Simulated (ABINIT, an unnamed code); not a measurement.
**A GW chain in ABINIT: TaNbAg2O6 (P4/mmm)**

How does a plane-wave GW calculation on TaNbAg2O6 (P4/mmm) run from the first input to the gap?

Method: LDA and many-body steps on it, plane waves, in ABINIT 10.8.3.

## (1) The starting structure

It takes space group P4/mmm (No. 123, tetragonal). The conventional cell has a = 4.009 Å, b = 4.009 Å, c = 8.022 Å, α = 90.00°, β = 90.00°, γ = 90.00°. Ta has 6 O at 1.99 to 2.00 Å nearest. Nb has 6 O at 2.00 to 2.02 Å nearest. Nearest to Ag lie 12 O at 2.83 to 2.84 Å. O has 2 Nb at 2.00 Å nearest. Nearest to O lie 2 Ta at 2.00 Å. Nearest to O lie 1 Ta at 1.99 Å and 1 Nb at 2.02 Å. Farther neighbours and most contacts between anions are not listed.

Coordinates:

```cif
data_structure
_symmetry_space_group_name_H-M 'P 1'
_symmetry_Int_Tables_number 1
_cell_length_a 4.0086
_cell_length_b 4.0086
_cell_length_c 8.0222
_cell_angle_alpha 90.000
_cell_angle_beta 90.000
_cell_angle_gamma 90.000
_cell_volume 128.91
loop_
_atom_site_label
_atom_site_type_symbol
_atom_site_fract_x
_atom_site_fract_y
_atom_site_fract_z
_atom_site_occupancy
Ta1 Ta 0.50000 0.50000 0.50000 1
Nb2 Nb 0.50000 0.50000 0.00000 1
Ag3 Ag 0.00000 0.00000 0.75000 1
Ag4 Ag 0.00000 0.00000 0.25000 1
O5 O 0.50000 0.00000 0.00000 1
O6 O 0.50000 0.00000 0.50000 1
O7 O 0.50000 0.50000 0.74852 1
O8 O 0.50000 0.50000 0.25148 1
O9 O 0.00000 0.50000 0.00000 1
O10 O 0.00000 0.50000 0.50000 1
```

The cell and positions are those that the Materials Project relaxed with its own functionals (PBE, PBE+U or r2SCAN), kept fixed. Spin-orbit coupling is left out unless a step names it.

## (2) Ground state

This step: ABINIT 10.8.3; DFT, LDA, plane waves, norm-conserving pseudopotentials.

The ground-state density comes first.

Contents of run.abi:

```
acell 3*1.0 Angstrom
rprim 
  4.008597000000 0.000000000000 0.000000000000
  0.000000000000 4.008597000000 0.000000000000
  0.000000000000 0.000000000000 8.022233000000
ntypat 4
znucl 73 41 47 8
natom 10
typat 1 2 3 3 4 4 4 4 4 4
xred 
  0.500000000000 0.500000000000 0.500000000000
  0.500000000000 0.500000000000 0.000000000000
  0.000000000000 0.000000000000 0.750000000000
  0.000000000000 0.000000000000 0.250000000000
  0.500000000000 0.000000000000 0.000000000000
  0.500000000000 0.000000000000 0.500000000000
  0.500000000000 0.500000000000 0.748523000000
  0.500000000000 0.500000000000 0.251477000000
  0.000000000000 0.500000000000 0.000000000000
  0.000000000000 0.500000000000 0.500000000000
pp_dirpath "pseudos"
pseudos "Ta.upf, Nb.upf, Ag.upf, O.upf"
ecut 39
ngkpt 6 6 4
nshiftk 1
shiftk 0 0 0
kptopt 1
chksymbreak 0
nband 59
occopt 1
tolvrs 1e-10
nstep 60
prtwf 0
optforces 0
optstress 0
indata_prefix "in"
outdata_prefix "out"
tmpdata_prefix "tmp"
```

Launch:

```sh
$ OMP_NUM_THREADS=1 mpirun -n 4 abinit run.abi > log
```

Numbers of over 12 decimals in the logs are rounded to 6 here.

The program printed:

```text
.Version 10.8.3 of ABINIT. v10.8.2 released Aug 2026.

 Symmetries : space group P4/m m m (#123); Bravais tP (primitive tetrag.)
================================================================================
 Values of the parameters that define the memory need of the present run
     intxc =       0    ionmov =       0      iscf =       7    lmnmax =       8
     lnmax =       8     mgfft =      90  mpssoang =       4    mqgrid =    4262
     natom =      10  nloc_mem =       1    nspden =       1   nspinor =       1
    nsppol =       1      nsym =      16    n1xccc =    2501    ntypat =       4
    occopt =       1   xclevel =       1
-    mband =          59        mffmem =           1         mkmem =           8
       mpw =       10161          nfft =      182250          nkpt =          30
================================================================================
  Rough estimation (10% accuracy) of disk space for files :
================================================================================

--------------------------------------------------------------------------------
------------- Echo of variables that govern the present computation ------------
--------------------------------------------------------------------------------
 -outvars: echo values of preprocessed input variables --------
            acell      1.8897261259E+00  1.8897261259E+00  1.8897261259E+00 Bohr

      chksymbreak           0
             ecut      3.90000000E+01 Hartree
-          fftalg         312

              ixc       -1012
              kpt      0.00000000E+00  0.00000000E+00  0.00000000E+00
                       1.66666667E-01  0.00000000E+00  0.00000000E+00
                       3.33333333E-01  0.00000000E+00  0.00000000E+00
                       5.00000000E-01  0.00000000E+00  0.00000000E+00
                       1.66666667E-01  1.66666667E-01  0.00000000E+00
                       3.33333333E-01  1.66666667E-01  0.00000000E+00
                       5.00000000E-01  1.66666667E-01  0.00000000E+00
                       3.33333333E-01  3.33333333E-01  0.00000000E+00
                       5.00000000E-01  3.33333333E-01  0.00000000E+00
   [... 19 further rows ...]
                       5.00000000E-01  3.33333333E-01  5.00000000E-01
                       5.00000000E-01  5.00000000E-01  5.00000000E-01
         kptrlatt        6    0    0      0    6    0      0    0    4
          kptrlen      4.54509029E+01
P           mkmem           8
            natom          10
            nband          59
            ngfft          45      45      90
             nkpt          30
            nstep          60
             nsym          16
           ntypat           4
              occ      2.000000  2.000000  2.000000  2.000000  2.000000  2.000000
                       2.000000  2.000000  2.000000  2.000000  2.000000  2.000000
                       2.000000  2.000000  2.000000  2.000000  2.000000  2.000000
                       2.000000  2.000000  2.000000  2.000000  2.000000  2.000000
                       2.000000  2.000000  2.000000  2.000000  2.000000  2.000000
                       2.000000  2.000000  2.000000  2.000000  2.000000  2.000000
                       2.000000  2.000000  2.000000  2.000000  2.000000  2.000000
                       2.000000  2.000000  2.000000  2.000000  2.000000  2.000000
                       2.000000  2.000000  0.000000  0.000000  0.000000  0.000000
                       0.000000  0.000000  0.000000  0.000000  0.000000
        optforces           0
        optstress           0
            prtwf           0
            rprim      4.0085970000E+00  0.0000000000E+00  0.0000000000E+00
[...]
spgroup         123

           tolvrs      1.00000000E-10

             xred      5.0000000000E-01  5.0000000000E-01  5.0000000000E-01
[...]
znucl       73.00000   41.00000   47.00000    8.00000

================================================================================

 chkinp: Checking input parameters for consistency.

================================================================================
== DATASET  1 ==================================================================
-   mpi_nproc: 4, omp_nthreads: 1 (-1 if OMP is not activated)

--- !DatasetInfo
iteration_state: {dtset: 1, }
dimensions: {natom: 10, nkpt: 30, mband: 59, nsppol: 1, nspinor: 1, nspden: 1, mpw: 10161, }
cutoff_energies: {ecut:  39.0, pawecutdg:  -1.0, }
electrons: {nelect:   1.00000000E+02, charge:   0.00000000E+00, occopt:   1.00000000E+00, tsmear:   1.00000000E-02, }

 Real(R)+Recip(G) space primitive vectors, cartesian coordinates (Bohr,Bohr^-1):
 R(1)=  7.5751505  0.0000000  0.0000000  G(1)=  0.1320106  0.0000000  0.0000000
 R(2)=  0.0000000  7.5751505  0.0000000  G(2)=  0.0000000  0.1320106  0.0000000
 R(3)=  0.0000000  0.0000000 15.1598233  G(3)=  0.0000000  0.0000000  0.0659638
 Unit cell volume ucvol=  8.6991470E+02 bohr^3
 Angles (23,13,12)=  9.00000000E+01  9.00000000E+01  9.00000000E+01 degrees

 getcut: wavevector=  0.0000  0.0000  0.0000  ngfft=  45  45  90
         ecut(hartree)=     39.000   => boxcut(ratio)=   2.06616

--- Pseudopotential description ------------------------------------------------
- Ta Generated using ONCVPSP code by D. R. Hamann
[...]
1.30426741E+04                                ecore*ucvol(ha*bohr**3)
--------------------------------------------------------------------------------

_setup2: Arith. and geom. avg. npw (full set) are   10120.076   10120.064

================================================================================

--- !BeginCycle
iteration_state: {dtset: 1, }
solver: {iscf: 7, nstep: 60, nline: 4, wfoptalg: 0, }
tolerances: {tolvrs: 1.00E-10, }

     iter   Etot(hartree)      deltaE(h)  residm     vres2
 ETOT  1  -533.92033460957    -5.339E+02 1.952E-01 8.732E+03
 ETOT  2  -530.80620708631     3.114E+00 1.127E-01 2.104E+04
 ETOT  3  -536.38163894490    -5.575E+00 4.382E-02 1.861E+03
 ETOT  4  -536.63572757215    -2.541E-01 2.302E-02 7.709E+02
 ETOT  5  -536.65986627271    -2.414E-02 6.964E-03 4.833E+02
 ETOT  6  -536.73196935960    -7.210E-02 2.169E-02 2.807E+01
 ETOT  7  -536.73519251338    -3.223E-03 1.095E-02 1.348E+01
 ETOT  8  -536.73701602529    -1.824E-03 7.811E-03 3.486E+00
 ETOT  9  -536.73759108289    -5.751E-04 2.690E-03 2.015E-01
 ETOT 10  -536.73761442257    -2.334E-05 1.826E-03 2.962E-02
[...]
ETOT 14  -536.73761821758    -2.655E-10 1.271E-03 3.222E-07
 ETOT 15  -536.73761821761    -2.717E-11 2.296E-03 4.092E-08
 ETOT 16  -536.73761821759     1.819E-11 6.708E-04 3.021E-09
 ETOT 17  -536.73761821761    -2.012E-11 7.489E-04 1.029E-10
 ETOT 18  -536.73761821761     6.253E-12 2.653E-04 5.572E-12

 At SCF step   18       vres2   =  5.57E-12 < tolvrs=  1.00E-10 =>converged.

--- !ResultsGS
iteration_state: {dtset: 1, }
comment   : Summary of ground state results
lattice_vectors:
- [  7.5751505,   0.0000000,   0.0000000, ]
- [  0.0000000,   7.5751505,   0.0000000, ]
- [  0.0000000,   0.0000000,  15.1598233, ]
lattice_lengths: [   7.57515,    7.57515,   15.15982, ]
lattice_angles: [ 90.000,  90.000,  90.000, ] # degrees, (23, 13, 12)
lattice_volume:   8.6991470E+02
convergence: {deltae:  6.253E-12, res2:  5.572E-12, residm:  2.653E-04, diffor:  0.000E+00, }
etotal    :  -5.36737618E+02
entropy   :   0.00000000E+00
fermie    :   2.14337168E-01
cartesian_stress_tensor: null
pressure_GPa: null
xred      :
- [  5.0000E-01,   5.0000E-01,   5.0000E-01, Ta]
- [  5.0000E-01,   5.0000E-01,   0.0000E+00, Nb]
- [  0.0000E+00,   0.0000E+00,   7.5000E-01, Ag]
- [  0.0000E+00,   0.0000E+00,   2.5000E-01, Ag]
- [  5.0000E-01,   0.0000E+00,   0.0000E+00,  O]
- [  5.0000E-01,   0.0000E+00,   5.0000E-01,  O]
- [  5.0000E-01,   5.0000E-01,   7.4852E-01,  O]
- [  5.0000E-01,   5.0000E-01,   2.5148E-01,  O]
- [  0.0000E+00,   5.0000E-01,   0.0000E+00,  O]
- [  0.0000E+00,   5.0000E-01,   5.0000E-01,  O]
cartesian_forces: null
force_length_stats: {min: null, max: null, mean: null, }

 Integrated electronic density in atomic spheres:
 ------------------------------------------------
 Atom  Sphere_radius  Integrated_density
[...]
================================================================================

 ----iterations are completed or convergence reached----

 Mean square residual over all n,k,spin=   68.143E-08; max=  26.533E-05
 reduced coordinates (array xred) for   10 atoms
[...]
0.500000000000      0.500000000000      0.748523000000
       0.500000000000      0.500000000000      0.251477000000
       0.000000000000      0.500000000000      0.000000000000
       0.000000000000      0.500000000000      0.500000000000
 rms dE/dt=  0.0000E+00; max dE/dt=  0.0000E+00; dE/dt below (all hartree)
    1       0.000000000000      0.000000000000      0.000000000000
    2       0.000000000000      0.000000000000      0.000000000000
    3       0.000000000000      0.000000000000      0.000000000000
    4       0.000000000000      0.000000000000      0.000000000000
    5       0.000000000000      0.000000000000      0.000000000000
    6       0.000000000000      0.000000000000      0.000000000000
    7       0.000000000000      0.000000000000      0.000000000000
    8       0.000000000000      0.000000000000      0.000000000000
    9       0.000000000000      0.000000000000      0.000000000000
   10       0.000000000000      0.000000000000      0.000000000000

 cartesian coordinates (angstrom) at end:
[...]
6      2.004298     0.000000     4.011116
    7      2.004298     2.004298     6.004826
    8      2.004298     2.004298     2.017407
    9      0.000000     2.004298     0.000000
   10      0.000000     2.004298     4.011116
 length scales=  1.889726125908  1.889726125908  1.889726125908 bohr
              =  1.000000000000  1.000000000000  1.000000000000 angstroms
 prteigrs : about to open file out_EIG
 Fermi (or HOMO) energy (hartree) =   0.21434   Average Vxc (hartree)=  -0.44363
 Eigenvalues (hartree) for nkpt=  30  k points:
 kpt#   1, nband= 59, wtk=  0.00694, kpt=  0.0000  0.0000  0.0000 (reduced coord)
  -3.05092   -3.05091   -2.27972   -1.81100   -1.71329   -1.71325   -1.71324   -1.71324
  -1.71324   -1.71324   -1.04972   -1.04771   -1.04771   -0.93535   -0.93373   -0.93373
  -0.42747   -0.41380   -0.39956   -0.39937   -0.39847   -0.36747    0.00852    0.09390
   0.09736    0.09736    0.09956    0.09956    0.10383    0.10443    0.10443    0.10960
   0.15250    0.15254    0.15546    0.15546    0.15549    0.15842    0.15842    0.15978
   0.16360    0.16428    0.16445    0.16445    0.17331    0.17331    0.17339    0.20501
   0.20737    0.20737    0.26406    0.26963    0.27746    0.27746    0.28999    0.37041
   0.37041    0.38618    0.40062
 prteigrs : prtvol=0 or 1, do not print more k-points.

--- !EnergyTerms
iteration_state     : {dtset: 1, }
comment             : Components of total free energy in Hartree
kinetic             :  2.07053119220196E+02
hartree             :  1.23168254782239E+02
xc                  : -9.82064809404407E+01
Ewald energy        : -3.66317199243441E+02
psp_core            :  1.49930494876049E+01
local_psp           : -4.09065936849998E+02
non_local_psp       : -8.36242467376678E+00
total_energy        : -5.36737618217606E+02
total_energy_eV     : -1.46053746420672E+04
band_energy         : -5.04136783506630E+01

== END DATASET(S) ==============================================================
================================================================================

 -outvars: echo values of variables after computation  --------
           etotal     -5.3673761822E+02
            nband          59
             nkpt          30
          spgroup         123
 [... the other variables as echoed above ...]

 Calculation completed.
```

The job ended after 12 min (4 MPI ranks of Arm Neoverse N1, shared host; peak memory 0.7 GiB; 48 min of CPU time).

This step gave:

* total energy: -14605.3746 eV
* gap: 1.353 eV
* k of the valence top: 0.5, 0, 0
* k of the conduction bottom: 0, 0, 0
* least direct gap: 1.543 eV

The gap is indirect, with the least direct gap 0.19 eV higher.

(Continued in part 2 of 3.)

[Paths, hosts, dates, memory and timing lines, banners, echoed tables and standing remarks are left out of the program output.]

[Logs are printed without paths, hosts, clocks, repeated set-up lines and the standing remarks that a program may print on its own settings, such as how far it seeks lower states.]

[Runs of the session that timed out or met a known fault of the program may be left out.]

[Hosts, paths, dates, database ids (printed as entryN), source tags and the programs' standing remarks are cut or masked in the printed files.]

[G0W0 gaps are taken among the corrected bands and points alone; a level outside them can change the order at an edge.]

[Where the unnamed code stands beside ABINIT at settings called matched, ABINIT's density can come from a denser mesh and the files from another edition; pairs whose starting gaps differed by over 0.03 eV were left out, so agreement reads better than it is.]
